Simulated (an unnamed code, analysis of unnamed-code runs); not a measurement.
## Cl_N (0) in a 54-atom cell of GaN (F-43m)

Aim: the structure, spin and electronic states of Cl_N in GaN (F-43m) with charge 0. The model is a cell of 54 host atoms with 1 N taken out and 1 Cl put in.

Program: the unnamed code. Level of theory: plane-wave PAW DFT, PBE; relaxation and single points of a defect supercell. Results are calculated unless marked as measured.

### Step 1. The starting structure

The cell holds 54 atoms: 27 Ga, 26 N and 1 Cl. Its edges and angles: a = 9.650 Å, b = 9.650 Å, c = 9.650 Å, α = 60.0°, β = 60.0°, γ = 60.0°. It derives from GaN (space group F-43m). Nearest the centre at fractional (0.417, 0.417, 0.417): Cl28 at 0.00 Å, Ga33 at 1.97 Å, Ga45 at 1.97 Å, Ga29 at 1.97 Å, Ga27 at 1.97 Å, N46 at 3.22 Å, N34 at 3.22 Å, N40 at 3.22 Å.

Coordinates:

```xyz
54
Lattice="0.0000 6.8233 6.8233 6.8233 0.0000 6.8233 6.8233 6.8233 0.0000" Properties=species:S:1:pos:R:3 pbc="T T T"
Ga    0.0000    0.0000    0.0000
N     1.1372    1.1372    1.1372
Ga    2.2744    2.2744    0.0000
N     3.4116    3.4116    1.1372
Ga    4.5488    4.5488    0.0000
N     5.6861    5.6861    1.1372
Ga    2.2744    0.0000    2.2744
N     3.4116    1.1372    3.4116
Ga    4.5488    2.2744    2.2744
N     5.6861    3.4116    3.4116
Ga    6.8233    4.5488    2.2744
N     7.9605    5.6861    3.4116
Ga    4.5488    0.0000    4.5488
N     5.6861    1.1372    5.6861
Ga    6.8233    2.2744    4.5488
N     7.9605    3.4116    5.6861
Ga    9.0977    4.5488    4.5488
N    10.2349    5.6861    5.6861
Ga    0.0000    2.2744    2.2744
N     1.1372    3.4116    3.4116
Ga    2.2744    4.5488    2.2744
N     3.4116    5.6861    3.4116
Ga    4.5488    6.8233    2.2744
N     5.6861    7.9605    3.4116
Ga    2.2744    2.2744    4.5488
N     3.4116    3.4116    5.6861
Ga    4.5488    4.5488    4.5488
Cl    5.6861    5.6861    5.6861
Ga    6.8233    6.8233    4.5488
N     7.9605    7.9605    5.6861
Ga    4.5488    2.2744    6.8233
N     5.6861    3.4116    7.9605
Ga    6.8233    4.5488    6.8233
N     7.9605    5.6861    7.9605
Ga    9.0977    6.8233    6.8233
N    10.2349    7.9605    7.9605
Ga    0.0000    4.5488    4.5488
N     1.1372    5.6861    5.6861
Ga    2.2744    6.8233    4.5488
N     3.4116    7.9605    5.6861
Ga    4.5488    9.0977    4.5488
N     5.6861   10.2349    5.6861
Ga    2.2744    4.5488    6.8233
N     3.4116    5.6861    7.9605
Ga    4.5488    6.8233    6.8233
N     5.6861    7.9605    7.9605
Ga    6.8233    9.0977    6.8233
N     7.9605   10.2349    7.9605
Ga    4.5488    4.5488    9.0977
N     5.6861    5.6861   10.2349
Ga    6.8233    6.8233    9.0977
N     7.9605    7.9605   10.2349
Ga    9.0977    9.0977    9.0977
N    10.2349   10.2349   10.2349
```

The host's dielectric constants go in as inputs: 6.00 for the electrons alone, 10.56 with the ions, computed on the host (DFPT, PBEsol, on the r2SCAN cell), and a cell off the functional's own equilibrium shifts the ionic part.

The cell's shortest repeat is 9.6 Å.

### Step 2. Relaxation, PBE

Random displacements of about 0.05 Å break the site symmetry at the start, so that the relaxation can reach a distorted minimum if there is one. Forces are taken at the zone centre alone.

File q0.relax_smeared/input.yaml:

```yaml
crystal:
  lattice:
    - [0.0, 6.82326035, 6.82326035]
    - [6.82326035, 0.0, 6.82326035]
    - [6.82326035, 6.82326035, 0.0]
  atoms:
    - { symbol: Ga, position: [0.0, 0.0, 0.0] }
    - { symbol: "N", position: [0.08333333, 0.08333333, 0.08333333] }
    - { symbol: Ga, position: [0.0, 0.0, 0.33333333] }
    - { symbol: "N", position: [0.08333333, 0.08333333, 0.41666667] }
    - { symbol: Ga, position: [0.0, 0.0, 0.66666667] }
    - { symbol: "N", position: [0.08333333, 0.08333333, 0.75] }
    - { symbol: Ga, position: [0.0, 0.33333333, 0.0] }
    - { symbol: "N", position: [0.08333333, 0.41666667, 0.08333333] }
    - { symbol: Ga, position: [0.0, 0.33333333, 0.33333333] }
    - { symbol: "N", position: [0.08333333, 0.41666667, 0.41666667] }
    - { symbol: Ga, position: [0.0, 0.33333333, 0.66666667] }
    - { symbol: "N", position: [0.08333333, 0.41666667, 0.75] }
    - { symbol: Ga, position: [0.0, 0.66666667, 0.0] }
    - { symbol: "N", position: [0.08333333, 0.75, 0.08333333] }
    - { symbol: Ga, position: [0.0, 0.66666667, 0.33333333] }
    - { symbol: "N", position: [0.08333333, 0.75, 0.41666667] }
    - { symbol: Ga, position: [0.0, 0.66666667, 0.66666667] }
    - { symbol: "N", position: [0.08333333, 0.75, 0.75] }
    - { symbol: Ga, position: [0.33333333, 0.0, 0.0] }
    - { symbol: "N", position: [0.41666667, 0.08333333, 0.08333333] }
    - { symbol: Ga, position: [0.33333333, 0.0, 0.33333333] }
    - { symbol: "N", position: [0.41666667, 0.08333333, 0.41666667] }
    - { symbol: Ga, position: [0.33333333, 0.0, 0.66666667] }
    - { symbol: "N", position: [0.41666667, 0.08333333, 0.75] }
    - { symbol: Ga, position: [0.33333333, 0.33333333, 0.0] }
    - { symbol: "N", position: [0.41666667, 0.41666667, 0.08333333] }
    - { symbol: Ga, position: [0.33333333, 0.33333333, 0.33333333] }
    - { symbol: Cl, position: [0.41666667, 0.41666667, 0.41666667] }
    - { symbol: Ga, position: [0.33333333, 0.33333333, 0.66666667] }
    - { symbol: "N", position: [0.41666667, 0.41666667, 0.75] }
    - { symbol: Ga, position: [0.33333333, 0.66666667, 0.0] }
    - { symbol: "N", position: [0.41666667, 0.75, 0.08333333] }
    - { symbol: Ga, position: [0.33333333, 0.66666667, 0.33333333] }
    - { symbol: "N", position: [0.41666667, 0.75, 0.41666667] }
    - { symbol: Ga, position: [0.33333333, 0.66666667, 0.66666667] }
    - { symbol: "N", position: [0.41666667, 0.75, 0.75] }
    - { symbol: Ga, position: [0.66666667, 0.0, 0.0] }
    - { symbol: "N", position: [0.75, 0.08333333, 0.08333333] }
    - { symbol: Ga, position: [0.66666667, 0.0, 0.33333333] }
    - { symbol: "N", position: [0.75, 0.08333333, 0.41666667] }
    - { symbol: Ga, position: [0.66666667, 0.0, 0.66666667] }
    - { symbol: "N", position: [0.75, 0.08333333, 0.75] }
    - { symbol: Ga, position: [0.66666667, 0.33333333, 0.0] }
    - { symbol: "N", position: [0.75, 0.41666667, 0.08333333] }
    - { symbol: Ga, position: [0.66666667, 0.33333333, 0.33333333] }
    - { symbol: "N", position: [0.75, 0.41666667, 0.41666667] }
    - { symbol: Ga, position: [0.66666667, 0.33333333, 0.66666667] }
    - { symbol: "N", position: [0.75, 0.41666667, 0.75] }
    - { symbol: Ga, position: [0.66666667, 0.66666667, 0.0] }
    - { symbol: "N", position: [0.75, 0.75, 0.08333333] }
    - { symbol: Ga, position: [0.66666667, 0.66666667, 0.33333333] }
    - { symbol: "N", position: [0.75, 0.75, 0.41666667] }
    - { symbol: Ga, position: [0.66666667, 0.66666667, 0.66666667] }
    - { symbol: "N", position: [0.75, 0.75, 0.75] }
  host:
    repeats: [3, 3, 3]
    atoms:
      - { symbol: Ga, position: [0.0, 0.0, 0.0] }
      - { symbol: "N", position: [0.25, 0.25, 0.25] }
basis:
  ecutwfc: 420
  xc_grid: 2
hamiltonian:
  xc: pbe
  pseudopotentials: { kind: paw, paw: { folder: soft_1 } }
kpoints:
  mp_grid: { grid: [1, 1, 1] }
scf:
  occupations: { method: fermi_dirac, width: 0.01 }
  max_iter: 80
output:
  forces: true
  charged_corrections:
    epsilon: 6.0
    static_epsilon: 10.56
    defect_position: [0.416667, 0.416667, 0.416667]
relax:
  f_tol: 0.01
  max_steps: 80
  random_displacement: { amplitude: 0.05, seed: 5432 }
checkpoint:
  write: "../q0.relax_smeared.run"
  compress: false
  write_wavefunctions: true
  write_every: 100000
```

The run is started by

```sh
$ dft run input.yaml --threads 4 --pin off --max-ram 11304MiB --backend cpu --events-out ev --progress --plain --runs-dir out
```

Numbers of over 12 decimals in the logs are rounded to 6 here.

The log of the run:

```text
[... repeated set-up lines and file paths are left out, and long positions are rounded to six places ...]
Engine: dft, aarch64-unknown-linux-gnu
Pseudopotentials: kind: paw
Pseudopotential: Ga, paw, valence charge 13, recommended cutoff 420 eV (normal), soft_1/Ga.paw
Pseudopotential: N, paw, valence charge 5, recommended cutoff 420 eV (normal), soft_1/N.paw
Pseudopotential: Cl, paw, valence charge 7, recommended cutoff 420 eV (normal), soft_1/Cl.paw
Functional definition: PBE
  parameter kappa = 0.804
  parameter beta = 0.066725
  exchange = pbe_x(kappa = kappa, mu = beta*pi^2/3)
  correlation = pbe_c(beta = beta)
Crystal: 54 atoms, lattice volume = 635.339 Å³
Basis set: ecut = 420 eV, 12387 PW (Γ), exchange–correlation on 144×144×144 points (8 copies of the dense FFT grid, shifted against one another)
Bands: 298, of which v1, the nominal top of the filled ones, is band 244 counted from 1 (243 counted from 0)
Symmetry: 1 space group operations
k-points: 1
Non-local potential: Ga, projectors of the file, l = 0: 2, l = 1: 2, l = 2: 3, l = 3: 1
Non-local potential: N, projectors of the file, l = 0: 2, l = 1: 2, l = 2: 1
Non-local potential: Cl, projectors of the file, l = 0: 2, l = 1: 2, l = 2: 1
PAW form: soft (Blöchl's): semilocal exchange-correlation on the pseudo side does not see the compensation charge
PAW one-centre angular grid: Ga, 590 points (default); XC on 64 Gauss nodes
PAW one-centre angular grid: N, 110 points (default); XC on 64 Gauss nodes
PAW one-centre angular grid: Cl, 110 points (default); XC on 64 Gauss nodes
Initial density: superposition of atomic densities (chi_scale 0.1, normalization cell, long waves kept (reshape's long-wave potential 0.07 eV rms))
Initial wavefunctions: pseudopotential atomic-orbital guess
Functional: x = pbe(κ = 0.804, μ = 0.219515), c = pbe(β = 0.066725)
SCF iter   1: F=—  HF=-113236.447108 eV  |F-HF|=—  |Δ(HF+E_count)|=         —  Δρ=1.16e-1  dr2=9.49e1  ethr=3.10e-3  ⟨swp⟩=6.0  Hψ=1001  notcnv=0  defer=2
preconditioner: auto → Resta (q_TF=auto, 2.611 Å⁻¹)  ε∞=4.8  [insulator: Δε(μ)=2.540 eV  Ē_g=16.606 eV  σ=0.010 eV  W_gap=1.00  n_scr=180 (ndim 8)  ℏωp=32.5 eV  f_vac=0.000  D(μ)=0.00/eV (n_scr^D=0)  ε∞_Penn≈4.8]
SCF iter   2: F=—  HF=-113212.772083 eV  |F-HF|=—  |Δ(HF+E_count)|=    2.37e1  Δρ=4.79e-2  dr2=1.11e1  ethr=3.10e-3  ⟨swp⟩=3.0  Hψ=597  notcnv=0  defer=49
SCF iter   3: F=—  HF=-113210.539776 eV  |F-HF|=—  |Δ(HF+E_count)|=    2.23e0  Δρ=2.00e-2  dr2=1.87e0  ethr=2.28e-3  ⟨swp⟩=3.0  Hψ=397  notcnv=0  defer=49
SCF iter   4: F=—  HF=-113210.256834 eV  |F-HF|=—  |Δ(HF+E_count)|=   2.83e-1  Δρ=3.12e-3  dr2=8.03e-2  ethr=3.84e-4  ⟨swp⟩=3.0  Hψ=435  notcnv=0  defer=49
SCF iter   5: F=—  HF=-113210.287038 eV  |F-HF|=—  |Δ(HF+E_count)|=   3.02e-2  Δρ=3.40e-3  dr2=3.37e-2  ethr=1.64e-5  ⟨swp⟩=3.0  Hψ=503  notcnv=0  defer=49
SCF iter   6: F=—  HF=-113210.274389 eV  |F-HF|=—  |Δ(HF+E_count)|=   1.26e-2  Δρ=1.26e-3  dr2=5.63e-3  ethr=6.92e-6  ⟨swp⟩=2.0  Hψ=497  notcnv=0  defer=49
SCF iter   7: F=—  HF=-113210.273612 eV  |F-HF|=—  |Δ(HF+E_count)|=   7.77e-4  Δρ=2.87e-4  dr2=3.20e-4  ethr=1.15e-6  ⟨swp⟩=2.0  Hψ=498  notcnv=0  defer=49
SCF iter   8: F=—  HF=-113210.274059 eV  |F-HF|=—  |Δ(HF+E_count)|=   4.46e-4  Δρ=6.08e-5  dr2=1.62e-5  ethr=6.56e-8  ⟨swp⟩=2.0  Hψ=542  notcnv=0  defer=49
SCF iter   9: F=—  HF=-113210.274059 eV  |F-HF|=—  |Δ(HF+E_count)|=   8.62e-7  Δρ=2.48e-5  dr2=2.39e-6  ethr=5.12e-10  ⟨swp⟩=5.0  Hψ=1197  notcnv=0
SCF iter  10: F=-113210.274058 eV  HF=-113210.274058 eV  |F-HF|=1.33e-7  |Δ(HF+E_count)|=   1.60e-6  Δρ=5.47e-6  dr2=1.61e-7  ethr=4.89e-10  ⟨swp⟩=4.0  Hψ=954  notcnv=0
SCF 1 converged in 10 iterations: F = -113210.274058 eV  dr2 = 1.61e-7
  greatest PAW one-centre occupation: 0.995 electrons in one spin orbital (limit 2), on the Ga atom at site 44 (counted from 0), in its partial waves of l = 2
relax step   1: F+E_penalty+E_count = -113210.27405794 eV  Δ(F+E_penalty+E_count) = +0.000e0 eV  max|allowed force component| = 7.554e0 eV/Å  Δτ_max = 0.0000 Å  (10 SCF iters, dr2 threshold 2.50e-6 eV, accepted)
[... the SCF cycles and remarks between the steps are left out from here to the last step ...]
relax step   2: F+E_penalty+E_count = -113216.53624686 eV  Δ(F+E_penalty+E_count) = -6.262e0 eV  max|allowed force component| = 3.252e0 eV/Å  Δτ_max = 0.1949 Å  (7 SCF iters, dr2 threshold 1.00e-4 eV, accepted)
relax step   3: F+E_penalty+E_count = -113218.88601882 eV  Δ(F+E_penalty+E_count) = -2.350e0 eV  max|allowed force component| = 8.472e-1 eV/Å  Δτ_max = 0.1694 Å  (7 SCF iters, dr2 threshold 1.00e-4 eV, accepted)
relax step   4: F+E_penalty+E_count = -113219.10676599 eV  Δ(F+E_penalty+E_count) = -2.207e-1 eV  max|allowed force component| = 1.640e-1 eV/Å  Δτ_max = 0.1147 Å  (6 SCF iters, dr2 threshold 4.87e-5 eV, accepted)
relax step   5: F+E_penalty+E_count = -113219.11812436 eV  Δ(F+E_penalty+E_count) = -1.136e-2 eV  max|allowed force component| = 5.413e-3 eV/Å  Δτ_max = 0.0214 Å  (6 SCF iters, dr2 threshold 1.68e-6 eV, accepted)
iter 1 solved again at ethr=1.37e-10 eV; its pass at ethr=3.10e-3 eV (dr2=6.67e-7 eV) is discarded
SCF iter   1: F=—  HF=-113219.118064 eV  |F-HF|=—  |Δ(HF+E_count)|=         —  Δρ=1.09e-5  dr2=6.72e-7  ethr=1.37e-10  ⟨swp⟩=1.0  Hψ=828  notcnv=0  defer=50
SCF iter   2: F=—  HF=-113219.118125 eV  |F-HF|=—  |Δ(HF+E_count)|=   6.07e-5  Δρ=4.31e-6  dr2=1.39e-7  ethr=1.37e-10  ⟨swp⟩=2.0  Hψ=491  notcnv=0  defer=50
SCF iter   3: F=-113219.118125 eV  HF=-113219.118125 eV  |F-HF|=2.13e-8  |Δ(HF+E_count)|=   3.53e-8  Δρ=2.73e-6  dr2=6.29e-8  ethr=2.05e-11  ⟨swp⟩=4.0  Hψ=849  notcnv=0
SCF 6 converged in 3 iterations: F = -113219.118125 eV  dr2 = 6.29e-8
relax step   6: F+E_penalty+E_count = -113219.11812489 eV  Δ(F+E_penalty+E_count) = -5.321e-7 eV  max|allowed force component| = 5.464e-3 eV/Å  Δτ_max = 0.0000 Å  (3 SCF iters, accepted)
NSCF: frozen V_eff on 1 k-points
the band table was solved once a step of the walk had ended and its energy, with any forces and stress, was formed, with the checks that follow a solve (1208 applications of the Hamiltonian). They found nothing against the state; [...]
SCF converged after 3 iterations
Free energy (F): -113219.118125 eV
Harris-Foulkes:  -113219.118125 eV  (|F-HF|=2.13e-8)
Internal energy: -113219.118125 eV  (E = F + TS)
E sigma→0 (E₀):  -113219.118125 eV
Fermi energy:    12.033780 eV
--- Per-component energies (eV) ---
  E_band       = -224.912244
  E_kinetic    = 6546.723867
  E_local      = -39059.629571  (includes V_loc(G=0)·N_el)
  E_nonlocal   = -1481.457940
  E_hartree    = 24550.258681
  E_xc         = -3353.486646
  E_vxc        = -3580.012691  (∫ρ·V_xc dr)
  E_paw        = -57892.133808  (= ΣΔE_a)
  E_vpaw       = -11751.073761  (= ΣTr[D̂ρ^β])
  E_aug_tail   = 0.019167  (compensation charges beyond the density's cutoff)
  E_ewald      = -42529.411875
  E_smearing   = -0.000000  (= −TS)
  E_closure    = 0.000000  (closes the sum)
  Σ components = -113219.118125   (vs F -113219.118125, Δ=0.00e0)
--- Forces (eV/Å), atoms counted from 1 ---
  atom   1  Ga    -0.00077515    -0.00064046    -0.00095328
  atom   2  N      0.00129588     0.00106241     0.00033429
  [... 9 atoms left out ...]
  atom  12  N     -0.00286431     0.00134890     0.00317303
  [... 3 atoms left out ...]
  atom  16  N     -0.00273163     0.00242283     0.00150471
  [... 7 atoms left out ...]
  atom  24  N      0.00236665    -0.00263660     0.00305744
  [... 2 atoms left out ...]
  atom  27  Ga    -0.00373381    -0.00349191    -0.00350076
  atom  28  Cl     0.00026243    -0.00002460     0.00192041
  atom  29  Ga     0.00315942     0.00337699    -0.00389055
  [... 3 atoms left out ...]
  atom  33  Ga     0.00242688    -0.00262199     0.00239006
  atom  34  N     -0.00179947    -0.00135688    -0.00231660
  [... 5 atoms left out ...]
  atom  40  N      0.00226501    -0.00272221     0.00109383
  [... 4 atoms left out ...]
  atom  45  Ga    -0.00270119     0.00275498     0.00229611
  [... 9 atoms left out ...]
  max |Σ_I F_I| component: 1.18e-5 eV/Å
--- Band table (eV) ---
  k-point 0: bands = ["-7.9205", "-6.2618", "-5.7965", "-5.7965", [... 290 left out ...] "18.1826", "18.2026", "19.3471", "19.3472"]
--- Relaxed structure (6 steps of the walk, 6 accepted, 0 SCFs on fresh bases) ---
  F+E_penalty+E_count = -113219.11812489 eV   max|allowed force component| = 5.464e-3 eV/Å
  atoms:
    - { symbol: Ga, position: [0.000162, -0.000348, -0.000548] }
    - { symbol: N, position: [0.083626, 0.083112, 0.082906] }
    [... 9 atoms left out ...]
    - { symbol: N, position: [0.080317, 0.417511, 0.751210] }
    [... 3 atoms left out ...]
    - { symbol: N, position: [0.080305, 0.751412, 0.417326] }
    [... 7 atoms left out ...]
    - { symbol: N, position: [0.418033, 0.079790, 0.751202] }
    [... 2 atoms left out ...]
    - { symbol: Ga, position: [0.316583, 0.316059, 0.315886] }
    - { symbol: Cl, position: [0.417053, 0.416533, 0.416385] }
    - { symbol: Ga, position: [0.316583, 0.316055, 0.717834] }
    [... 3 atoms left out ...]
    - { symbol: Ga, position: [0.316567, 0.718032, 0.315879] }
    - { symbol: N, position: [0.418023, 0.751371, 0.417334] }
    [... 5 atoms left out ...]
    - { symbol: N, position: [0.751903, 0.079822, 0.417311] }
    [... 4 atoms left out ...]
    - { symbol: Ga, position: [0.718544, 0.316080, 0.315863] }
    [... 9 atoms left out ...]
```

The job ended after 32 s (4 threads of Arm Neoverse V1, shared host; peak memory 1 GiB).

Relaxation path:

```tsv
step	energy less that of the first step (eV)	largest force component (eV/Å)
1	0.0000	7.5536
2	-6.2622	3.2520
3	-8.6120	0.8472
4	-8.8327	0.1640
5	-8.8441	0.0054
6	-8.8441	0.0055
```

The atoms that moved most (Å, from the sites as typed, ahead of the random displacement, the mean shift of all atoms taken out):

```tsv
atom	dx	dy	dz	length
Ga45	-0.234	0.234	0.234	0.406
Ga33	0.234	-0.234	0.234	0.406
Ga29	0.234	0.234	-0.234	0.405
Ga27	-0.234	-0.234	-0.234	0.405
N22	-0.017	0.013	-0.017	0.027
N24	-0.013	0.017	-0.017	0.027
N16	0.017	-0.017	-0.013	0.027
N44	-0.017	-0.013	0.017	0.027
```

The largest force component ends at 0.0055 eV/Å, within the tolerance of 0.01 eV/Å. The energy fell by 8.84 eV, counted from the randomly displaced start.

Neighbours of Cl28 at the end:

```tsv
atom	distance (Å)
Ga27	2.375
Ga29	2.375
Ga45	2.375
Ga33	2.375
N10	3.240
N12	3.240
N24	3.240
N40	3.240
N22	3.240
N26	3.240
N30	3.240
N34	3.240
N32	3.240
N16	3.240
N46	3.240
N44	3.240
```

(Continued in part 2 of 2.)

[Logs are printed without paths, hosts, clocks, repeated set-up lines and the standing remarks that a program may print on its own settings, such as how far it seeks lower states.]

[Hosts, paths, dates, database ids (printed as entryN), source tags and the programs' standing remarks are cut or masked in the printed files.]

[A defect's name tells the site on which it was built; relaxed atoms can leave that site.]

[For some hosts the program warned that the k-mesh of the response run may be too coarse for force constants and the static dielectric constant; such warnings are not shown here.]
